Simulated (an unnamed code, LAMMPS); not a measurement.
# How settings change the result for glassy 83P2O5-17Al2O3 (mol %) (80 atoms)

Aim: see how far forces, energy, pressure and gap of glassy 83P2O5-17Al2O3 (mol %) (80 atoms) move when the settings change, and what each change costs. A setting counts as converged where the r.m.s. difference of forces stays under 1 % of the r.m.s. force.

Main program and level: unnamed code; Kohn-Sham DFT, PBE, PAW (set soft_2), plane waves.

## (1) Starting point

The cell holds 80 atoms: 20 P, 4 Al and 56 O. Cell: a = 10.138 Å, b = 10.138 Å, c = 10.138 Å, α = 90.0°, β = 90.0°, γ = 90.0°. 80 atoms (20 P, 4 Al, 56 O) placed at random at 2.43 g/cm³, melted at 4000 K for 10 ps at fixed volume with the Morse and Coulomb pair potential with partial charges (Pedone, Malavasi, Menziani, Cormack and Segre, J. Phys. Chem. B 110, 11780 (2006)). Quenched from 4000 K to 300 K at 6 K/ps and fixed volume, held 10 ps at zero pressure.

Limits known from the start: The quench rate of 6 K/ps is many orders above laboratory rates, so the cell is likely richer in defects and strain than a real sample. The network of bonds at the start is that of the classical potential that made the cell, and needn't be the one that DFT or experiment would give. Only the Γ point is sampled in the main run, in a cell whose shortest periodic width is 10 Å.

## (2) How the cell was made

A classical potential supplies the starting structure, since it reaches far longer times than DFT.

This step: classical MD, Morse and Coulomb pair potential with partial charges (Pedone, Malavasi, Menziani, Cormack and Segre, J. Phys. Chem. B 110, 11780 (2006)) (LAMMPS 22 Jul 2025 - Update 4).

File in.lmp:

```
# melt-quench of P20Al4O56
units metal
atom_style charge
boundary p p p
region box block 0 10.3518 0 10.3518 0 10.3518
create_box 3 box
mass 1 30.9738   # P
mass 2 26.9815   # Al
mass 3 15.9990   # O
create_atoms 1 random 20 650782 NULL overlap 1.5 maxtry 2000
create_atoms 2 random 4 650789 NULL overlap 1.5 maxtry 2000
create_atoms 3 random 56 650796 NULL overlap 1.5 maxtry 2000
pair_style hybrid/overlay pedone 5.5 coul/long 8.0
pair_coeff * * coul/long
pair_coeff 1 3 pedone 0.831326 2.585833 1.800790 1   # P-O
pair_coeff 2 3 pedone 0.361581 1.900442 2.164818 0.9   # Al-O
pair_coeff 3 3 pedone 0.042395 1.379316 3.618701 22   # O-O
set type 1 charge 3
set type 2 charge 1.8
set type 3 charge -1.2
kspace_style pppm 1.0e-4
neigh_modify delay 0 every 1 check yes
thermo_style custom step time temp pe press density
thermo_modify norm yes
timestep 0.002
thermo 100
min_style cg
minimize 1e-4 1e-4 200 2000
reset_timestep 0
velocity all create 4000 650783 mom yes dist gaussian
fix lim all nve/limit 0.05
fix lan all langevin 4000 4000 0.2 650784 zero yes
thermo 500
run 1000 post no
# [... 7 lines left out ...]
fix md all nvt temp 4000 300 0.2
run 308333 post no
unfix md
thermo 1666
fix md all npt temp 300 300 0.2 iso 0 0 2
run 5000 post no
unfix md
write_dump all custom glass.dump id type xs ys zs modify sort id
```

Run with:

```bash
> lmp -in in.lmp -log none -nocite
```

Numbers of over 12 decimals in the logs are rounded to 6 here.

What it wrote:

```text
LAMMPS (22 Jul 2025 - Update 4)
Created orthogonal box = (0 0 0) to (10.3518 10.3518 10.3518)
Created 20 atoms
Created 4 atoms
Created 56 atoms
PPPM initialization ...
  G vector (1/distance) = 0.38713754
  grid = 12 12 12
  estimated relative force accuracy = 6.2702023e-05
   Step          Time           Temp          PotEng         Press         Density
         0   0              0             -7.9708759      298418.59      2.430035
        90   0.18           0             -21.495453     -6843.8841      2.430035
Minimization stats:
  Stopping criterion = energy tolerance
  Energy initial, next-to-last, final =
     -7.97087591499762  -21.4939547120484  -21.4954531140657
  Force two-norm initial, final = 290.12027 3.4642986
  Iterations, force evaluations = 90 133
   Step          Time           Temp          PotEng         Press         Density
[... 7 lines left out ...]
      2499   4.998          3621.8239     -21.12088      -45502.119      2.430035
      3332   6.664          3989.6329     -21.06636      -28755.938      2.430035
      4165   8.33           4595.9444     -21.150228      29302.281      2.430035
      4998   9.996          3882.915      -21.064305      41276.892      2.430035
      5831   11.662         3524.1045     -21.172464      6541.9212      2.430035
[... 1 line left out ...]
   Step          Time           Temp          PotEng         Press         Density
[... 12 lines left out ...]
   Step          Time           Temp          PotEng         Press         Density
[... 1 line left out ...]
    314874   629.748        306.20453     -21.672115     -22092.143      2.5127079
    316540   633.08         273.89001     -21.674212     -10276.588      2.5754674
    318206   636.412        273.96203     -21.680523      6169.6907      2.5667549
    319333   638.666        283.5537      -21.685329      4630.5285      2.5871357
```

## (3) Plane-wave single point

This run is the reference for what follows, at a cutoff of 420 eV.

File input.yaml:

```yaml
crystal:
  lattice:
    - [10.13788, 0.0, 0.0]
    - [0.0, 10.13788, 0.0]
    - [0.0, 0.0, 10.13788]
  atoms:
    - { symbol: P, position: [0.89564, 0.83352, 0.90719] }
    - { symbol: P, position: [0.94592, 0.36807, 0.40019] }
    - { symbol: P, position: [0.82072, 0.60889, 0.70825] }
    - { symbol: P, position: [0.21219, 0.44798, 0.05966] }
    - { symbol: P, position: [0.04901, 0.69669, 0.14733] }
    - { symbol: P, position: [0.55341, 0.24873, 0.00188] }
    - { symbol: P, position: [0.86927, 0.9634, 0.3748] }
    - { symbol: P, position: [0.31876, 0.64356, 0.6194] }
    - { symbol: P, position: [0.39003, 0.88753, 0.79302] }
    - { symbol: P, position: [0.53273, 0.29483, 0.41695] }
    - { symbol: P, position: [0.2501, 0.38028, 0.75526] }
    - { symbol: P, position: [0.76397, 0.18807, 0.21273] }
    - { symbol: P, position: [0.82021, 0.03899, 0.67019] }
    - { symbol: P, position: [0.95335, 0.32265, 0.70309] }
    - { symbol: P, position: [0.92805, 0.32964, 0.02085] }
    - { symbol: P, position: [0.4749, 0.89597, 0.29867] }
    - { symbol: P, position: [0.15115, 0.01397, 0.94574] }
    - { symbol: P, position: [0.24697, 0.31828, 0.34093] }
    - { symbol: P, position: [0.52411, 0.59749, 0.39747] }
    - { symbol: P, position: [0.51287, 0.53298, 0.09383] }
    - { symbol: Al, position: [0.60688, 0.82743, 0.02025] }
    - { symbol: Al, position: [0.17581, 0.00244, 0.26998] }
    - { symbol: Al, position: [0.51828, 0.16244, 0.70152] }
    - { symbol: Al, position: [0.8357, 0.66448, 0.40032] }
    - { symbol: O, position: [0.12602, 0.13043, 0.85544] }
    - { symbol: O, position: [0.19421, 0.69214, 0.56519] }
    - { symbol: O, position: [0.2811, 0.40436, 0.46646] }
    - { symbol: O, position: [0.10552, 0.35817, 0.7147] }
    - { symbol: O, position: [0.583, 0.65255, 0.04301] }
    - { symbol: O, position: [0.86436, 0.67428, 0.5781] }
    - { symbol: O, position: [0.59448, 0.24126, 0.86001] }
    - { symbol: O, position: [0.76691, 0.86248, 0.98238] }
    - { symbol: O, position: [0.26423, 0.92523, 0.88345] }
    - { symbol: O, position: [0.19218, 0.17127, 0.34186] }
    - { symbol: O, position: [0.23936, 0.40827, 0.91171] }
    - { symbol: O, position: [0.40541, 0.27441, 0.33815] }
    - { symbol: O, position: [0.84195, 0.00454, 0.52004] }
    - { symbol: O, position: [0.5533, 0.97784, 0.38916] }
    - { symbol: O, position: [0.64079, 0.24531, 0.31252] }
    - { symbol: O, position: [0.83698, 0.82633, 0.35598] }
    - { symbol: O, position: [0.50299, 0.85895, 0.88598] }
    - { symbol: O, position: [0.13239, 0.57928, 0.0835] }
    - { symbol: O, position: [0.67225, 0.0509, 0.6924] }
    - { symbol: O, position: [0.88909, 0.17001, 0.69511] }
    - { symbol: O, position: [0.55185, 0.22695, 0.54776] }
    - { symbol: O, position: [0.66063, 0.65265, 0.40479] }
    - { symbol: O, position: [0.29474, 0.52241, 0.70984] }
    - { symbol: O, position: [0.43171, 0.6231, 0.5216] }
    - { symbol: O, position: [0.41571, 0.19538, 0.01647] }
    - { symbol: O, position: [0.95194, 0.32532, 0.54744] }
    - { symbol: O, position: [0.13065, 0.81141, 0.18651] }
    - { symbol: O, position: [0.50437, 0.54171, 0.24672] }
    - { symbol: O, position: [0.33247, 0.94759, 0.29135] }
    - { symbol: O, position: [0.16416, 0.05697, 0.08715] }
    - { symbol: O, position: [0.36789, 0.53247, 0.05371] }
    - { symbol: O, position: [0.79358, 0.04508, 0.2678] }
    - { symbol: O, position: [0.67668, 0.60815, 0.72472] }
    - { symbol: O, position: [0.96042, 0.7408, 0.02939] }
    - { symbol: O, position: [0.53693, 0.8923, 0.15881] }
    - { symbol: O, position: [0.65049, 0.17847, 0.09609] }
    - { symbol: O, position: [0.85896, 0.4843, 0.39845] }
    - { symbol: O, position: [0.54891, 0.44034, 0.43787] }
    - { symbol: O, position: [0.87551, 0.70024, 0.81872] }
    - { symbol: O, position: [0.4115, 0.01034, 0.71543] }
    - { symbol: O, position: [0.35474, 0.28185, 0.72334] }
    - { symbol: O, position: [0.83542, 0.43815, 0.06355] }
    - { symbol: O, position: [0.97246, 0.64222, 0.25928] }
    - { symbol: O, position: [0.46576, 0.74918, 0.34012] }
    - { symbol: O, position: [0.87448, 0.21068, 0.09213] }
    - { symbol: O, position: [0.00987, 0.99006, 0.34509] }
    - { symbol: O, position: [0.92108, 0.31636, 0.86942] }
    - { symbol: O, position: [0.87453, 0.4658, 0.70797] }
    - { symbol: O, position: [0.87104, 0.2684, 0.31118] }
    - { symbol: O, position: [0.56081, 0.39489, 0.05025] }
    - { symbol: O, position: [0.02259, 0.92676, 0.92985] }
    - { symbol: O, position: [0.36467, 0.7622, 0.71048] }
    - { symbol: O, position: [0.0694, 0.36599, 0.06227] }
    - { symbol: O, position: [0.08419, 0.37499, 0.35068] }
    - { symbol: O, position: [0.86789, 0.93135, 0.76828] }
    - { symbol: O, position: [0.25311, 0.39072, 0.19648] }
kpoints:
  mp_grid: { grid: [1, 1, 1] }
hamiltonian:
  xc: pbe
scf:
  occupations: { method: fixed }
output:
  forces: true
  stress: true
  populations: true
  dos:
    method: { smearing: { sigma: 0.15 } }
    de: 0.1
    projected: { site_lists: { Al: [Al], O: [O], P: [P] } }
  eigenvalues: true
  write_density: true
  write_potential: true
  volumetric_format: npy
  elf: true
```

Run with:

```bash
> dft run input.yaml --threads 8 --pin off --max-ram 15872MiB --backend cpu --events-out ev --progress --plain --runs-dir out
```

What it wrote:

```text
Engine: dft, aarch64-unknown-linux-gnu
Pseudopotentials: kind: paw
Pseudopotential: P, paw, valence charge 5, recommended cutoff 420 eV (normal), P.paw
Pseudopotential: Al, paw, valence charge 3, recommended cutoff 420 eV (normal), Al.paw
Pseudopotential: O, paw, valence charge 6, recommended cutoff 420 eV (normal), O.paw
[... 5 lines on functional and potentials left out ...]
Crystal: 80 atoms, lattice volume = 1041.937 Å³
Basis set: ecut = 420 eV, 20341 PW (Γ), exchange–correlation on 144×144×144 points (8 copies of the dense FFT grid, shifted against one another)
Bands: 304, of which v1, the nominal top of the filled ones, is band 224 counted from 1 (223 counted from 0)
Symmetry: 1 space group operations
Space group: P1 (ITA 1), of the structure as read, at distance tolerance 1.0e-4 Å
k-points: 1
[... 7 lines on functional and potentials left out ...]
Initial density: superposition of atomic densities (neutral atoms: chi_scale 0, normalization atom), corrected by the library's trained network
Initial wavefunctions: pseudopotential atomic-orbital guess
Functional: x = pbe(κ = 0.804, μ = 0.219515), c = pbe(β = 0.066725)
SCF iter   1: F=—  HF=-49055.723047 eV  |F-HF|=—  |Δ(HF+E_count)|=         —  Δρ=5.94e-3  dr2=4.84e-1  ethr=1.77e-3  ⟨swp⟩=7.0  Hψ=1256  notcnv=0  defer=77
preconditioner: auto → Resta (q_TF=auto, 2.370 Å⁻¹)  ε∞=3.1  [insulator: Δε(μ)=2.074 eV  Ē_g=16.721 eV  n_scr=250 (ndim 8)  ℏωp=24.3 eV  f_vac=0.196  ε∞_Penn≈3.1]
SCF iter   2: F=—  HF=-49055.623420 eV  |F-HF|=—  |Δ(HF+E_count)|=   9.96e-2  Δρ=3.18e-3  dr2=9.16e-2  ethr=1.08e-4  ⟨swp⟩=3.0  Hψ=542  notcnv=0  defer=78
SCF iter   3: F=—  HF=-49055.609737 eV  |F-HF|=—  |Δ(HF+E_count)|=   1.37e-2  Δρ=1.32e-3  dr2=2.83e-2  ethr=2.04e-5  ⟨swp⟩=3.0  Hψ=402  notcnv=0  defer=78
SCF iter   4: F=—  HF=-49055.603345 eV  |F-HF|=—  |Δ(HF+E_count)|=   6.39e-3  Δρ=5.90e-4  dr2=3.55e-3  ethr=6.32e-6  ⟨swp⟩=3.0  Hψ=421  notcnv=0  defer=78
SCF iter   5: F=—  HF=-49055.602761 eV  |F-HF|=—  |Δ(HF+E_count)|=   5.84e-4  Δρ=2.42e-4  dr2=5.88e-4  ethr=7.93e-7  ⟨swp⟩=3.0  Hψ=523  notcnv=0  defer=78
SCF iter   6: F=—  HF=-49055.602746 eV  |F-HF|=—  |Δ(HF+E_count)|=   1.51e-5  Δρ=7.40e-5  dr2=5.39e-5  ethr=1.31e-7  ⟨swp⟩=3.0  Hψ=415  notcnv=0  defer=78
SCF iter   7: F=—  HF=-49055.604480 eV  |F-HF|=—  |Δ(HF+E_count)|=   1.73e-3  Δρ=4.67e-5  dr2=1.87e-5  ethr=1.20e-8  ⟨swp⟩=3.0  Hψ=578  notcnv=0  defer=77
SCF iter   8: F=—  HF=-49055.604479 eV  |F-HF|=—  |Δ(HF+E_count)|=   1.51e-6  Δρ=1.14e-5  dr2=1.24e-6  ethr=4.16e-9  ⟨swp⟩=2.0  Hψ=408  notcnv=0  defer=77
SCF iter   9: F=—  HF=-49055.604479 eV  |F-HF|=—  |Δ(HF+E_count)|=   8.27e-7  Δρ=6.07e-6  dr2=3.15e-7  ethr=2.78e-10  ⟨swp⟩=3.0  Hψ=446  notcnv=0  defer=77
SCF iter  10: F=-49055.604479 eV  HF=-49055.604479 eV  |F-HF|=7.73e-9  |Δ(HF+E_count)|=   2.11e-9  Δρ=2.27e-6  dr2=4.44e-8  ethr=2.23e-11  ⟨swp⟩=29.0  Hψ=3658  notcnv=0
SCF 1 converged in 10 iterations: F = -49055.604479 eV  dr2 = 4.44e-8
  greatest PAW one-centre occupation: 0.877 electrons in one spin orbital (limit 2), on the O atom at site 25 (counted from 0), in its partial waves of l = 0
WARN: The input density's exchange-correlation potential varies sharply where the density is thin. Do not read a vacuum level from v_tot or v_xc, or from such a field of the output density. On a cell that repeats whose density bears no net charge and no dipole along the vacuum's axis use v_es (v_loc + v_h of the components); [...]
SCF converged after 10 iterations
Free energy (F): -49055.604479 eV
Harris-Foulkes:  -49055.604479 eV  (|F-HF|=7.73e-9)
Internal energy: -49055.604479 eV  (E = F + TS)
E sigma→0 (E₀):  -49055.604479 eV
Fermi energy:    4.420830 eV
--- Per-component energies (eV) ---
  E_band       = -2374.209304
  E_kinetic    = 11647.931300
  E_local      = -33302.696419  (includes V_loc(G=0)·N_el)
  E_nonlocal   = 3329.460834
  E_hartree    = 12411.657134
  E_xc         = -5555.057735
  E_vxc        = -6650.566677  (∫ρ·V_xc dr)
  E_paw        = -22153.269645  (= ΣΔE_a)
  E_vpaw       = -2221.792039  (= ΣTr[D̂ρ^β])
  E_aug_tail   = 0.143204  (compensation charges beyond the density's cutoff)
  E_ewald      = -15433.773152
  E_smearing   = -0.000000  (= −TS)
  E_closure    = -0.000000  (closes the sum)
  Σ components = -49055.604479   (vs F -49055.604479, Δ=0.00e0)
--- Forces (eV/Å), atoms counted from 1 ---
  atom   1  P      1.49862342    -1.43299612     0.89206627
  atom   2  P     -0.00165489     0.74400235    -1.37870809
  atom   3  P     -3.04488906     2.24364854    -2.88589672
  atom   4  P     -0.64632359     0.77911587     1.66313673
  atom   5  P     -0.40938352     1.60166200    -0.07291086
  atom   6  P     -5.00568909    -1.84363828    -0.62713118
  atom   7  P      2.34316701     1.24712539    -0.35428585
  atom   8  P     -3.49495976     1.85380742    -2.42867889
  atom   9  P     -0.01069976     1.62013926     2.36435678
  atom  10  P     -0.50959153    -1.70602744    -2.29017967
  atom  11  P      2.38004567    -0.72840405     1.51179086
  atom  12  P     -0.52299198     2.77298893     1.54488859
  atom  13  P     -3.32643932    -1.77226948     1.95219016
  atom  14  P     -2.08168550     1.27994098     2.39381348
[...]
atom  79  O     -0.04162589     0.67749067    -1.94649680
  atom  80  O      1.25453574    -0.50339411    -0.30212326
  max |Σ_I F_I| component: 5.46e-5 eV/Å
--- Stress (GPa, compression-positive) ---
        2.308343       0.680689       1.431457
        0.680691       2.599870      -1.585168
        1.431457      -1.585171      -0.559794
  P = ⅓ Tr σ = 1.4495 GPa (14.495 kbar)
--- Band table (eV) ---
  k-point 0: bands = ["-20.5986", "-20.2483", "-19.9957", "-19.7603", [... 288 levels ...], "13.2580", "13.2980", "13.3491", "13.3719", "13.5056", "13.5683", "13.6036", "13.6632", "13.7477", "13.7834", "13.8063", "13.9291"]
--- Löwdin populations: 80 sites ---
  site symbol       q [e]
     0      P      2.7778
     1      P      2.7219
     2      P      2.7779
[...]
79      O      6.7179
  spilling = 0.017358 (of n_electrons = 448.000000)
```

It took 7.3 s on 8 threads of Arm Neoverse V2, shared host; peak memory 1.2 GiB; 51 s of CPU time.

In the SCF lines HF is the Harris–Foulkes energy and dr2 the Hartree energy of the density residual, in eV; the loop may stop once dr2 is under the threshold and the program's other checks hold. Hψ counts applications of the Hamiltonian.

The program notes that the exchange-correlation potential is rough where the density is thin.

Read from the output:

* free energy: -49055.6045 eV
* free energy per atom: -613.1951 eV/atom
* SCF cycles: 10
* pressure: 1.449 GPa
* r.m.s. force component: 1.434 eV/Å
* longest force: 6.49 eV/Å
* Fermi energy: 4.421 eV
* gap (highest filled to lowest empty level): 1.354 eV
* spilling of the projection: 0.01736

The r.m.s. force component of 1.4 eV/Å and the pressure of 1.4 GPa set the scale for the differences below.

## (4) K-mesh 2×2×2

Large cells are often run on few k-points; this run checks whether the reference had enough.

input.yaml, the sections that differ from step 3:

```yaml
kpoints:
  mp_grid: { grid: [2, 2, 2] }
output:
  forces: true
  stress: true
  populations: true
  dos:
    method: { smearing: { sigma: 0.08 } }
    de: 0.1
    projected: { site_lists: { Al: [Al], O: [O], P: [P] } }
  eigenvalues: true
# crystal, hamiltonian, scf: as in step 3
```

What it wrote:

```text
[...]
Crystal: 80 atoms, lattice volume = 1041.937 Å³
Basis set: ecut = 420 eV, 20341 PW (Γ), exchange–correlation on 144×144×144 points (8 copies of the dense FFT grid, shifted against one another)
Bands: 304, of which v1, the nominal top of the filled ones, is band 224 counted from 1 (223 counted from 0)
Symmetry: 1 space group operations
[...]
k-points: 8
[...]
SCF iter   1: F=—  HF=-49055.832384 eV  |F-HF|=—  |Δ(HF+E_count)|=         —  Δρ=5.86e-3  dr2=4.74e-1  ethr=1.77e-3  ⟨swp⟩=6.0  Hψ=10007  notcnv=0  defer=622
[...]
SCF iter   9: F=—  HF=-49055.715307 eV  |F-HF|=—  |Δ(HF+E_count)|=   6.88e-7  Δρ=5.22e-6  dr2=2.41e-7  ethr=2.60e-10  ⟨swp⟩=2.9  Hψ=3640  notcnv=0  defer=624
SCF iter  10: F=-49055.715307 eV  HF=-49055.715307 eV  |F-HF|=6.08e-9  |Δ(HF+E_count)|=   2.04e-8  Δρ=2.08e-6  dr2=3.85e-8  ethr=2.23e-11  ⟨swp⟩=22.8  Hψ=20110  notcnv=0
SCF 1 converged in 10 iterations: F = -49055.715307 eV  dr2 = 3.85e-8
[...]
SCF converged after 10 iterations
Free energy (F): -49055.715307 eV
[...]
Internal energy: -49055.715307 eV  (E = F + TS)
E sigma→0 (E₀):  -49055.715307 eV
Fermi energy:    4.411338 eV
[...]
Σ components = -49055.715307   (vs F -49055.715307, Δ=0.00e0)
--- Forces (eV/Å), atoms counted from 1 ---
  atom   1  P      1.50097527    -1.42734850     0.90731934
  atom   2  P      0.01531534     0.73117313    -1.38488777
  atom   3  P     -3.06887723     2.24401338    -2.89653798
  atom   4  P     -0.64749096     0.78984832     1.66560932
[...]
atom  80  O      1.26119439    -0.50729593    -0.29038353
  max |Σ_I F_I| component: 1.19e-4 eV/Å
--- Stress (GPa, compression-positive) ---
        2.362515       0.676636       1.417913
        0.676638       2.622957      -1.581687
        1.417913      -1.581690      -0.519321
  P = ⅓ Tr σ = 1.4887 GPa (14.887 kbar)
--- Band table (eV; the first three rows and the last of 8) ---
[...]
--- Löwdin populations: 80 sites ---
  site symbol       q [e]
     0      P      2.7779
     1      P      2.7225
     2      P      2.7782
[...]
79      O      6.7179
  spilling = 0.017357 (of n_electrons = 448.000000)
```

Run time: 51 s. Hardware: 8 threads; peak memory 10 GiB.

Forces differ from the reference by 11 meV/Å r.m.s., 0.74 % of their size, within a tolerance of 1 %; the energy by -1.4 meV/atom, the pressure by +0.039 GPa and the gap by +0.011 eV. It took 51 s and 10 cycles; the reference's time can't be set against it, since the two runs asked for unlike analyses.

(Part 1 of 3 ends here.)

[Logs are printed without paths, hosts, clocks, repeated set-up lines and the standing remarks that a program may print on its own settings, such as how far it seeks lower states.]

[Hosts, paths, dates, database ids (printed as entryN), source tags and the programs' standing remarks are cut or masked in the printed files.]
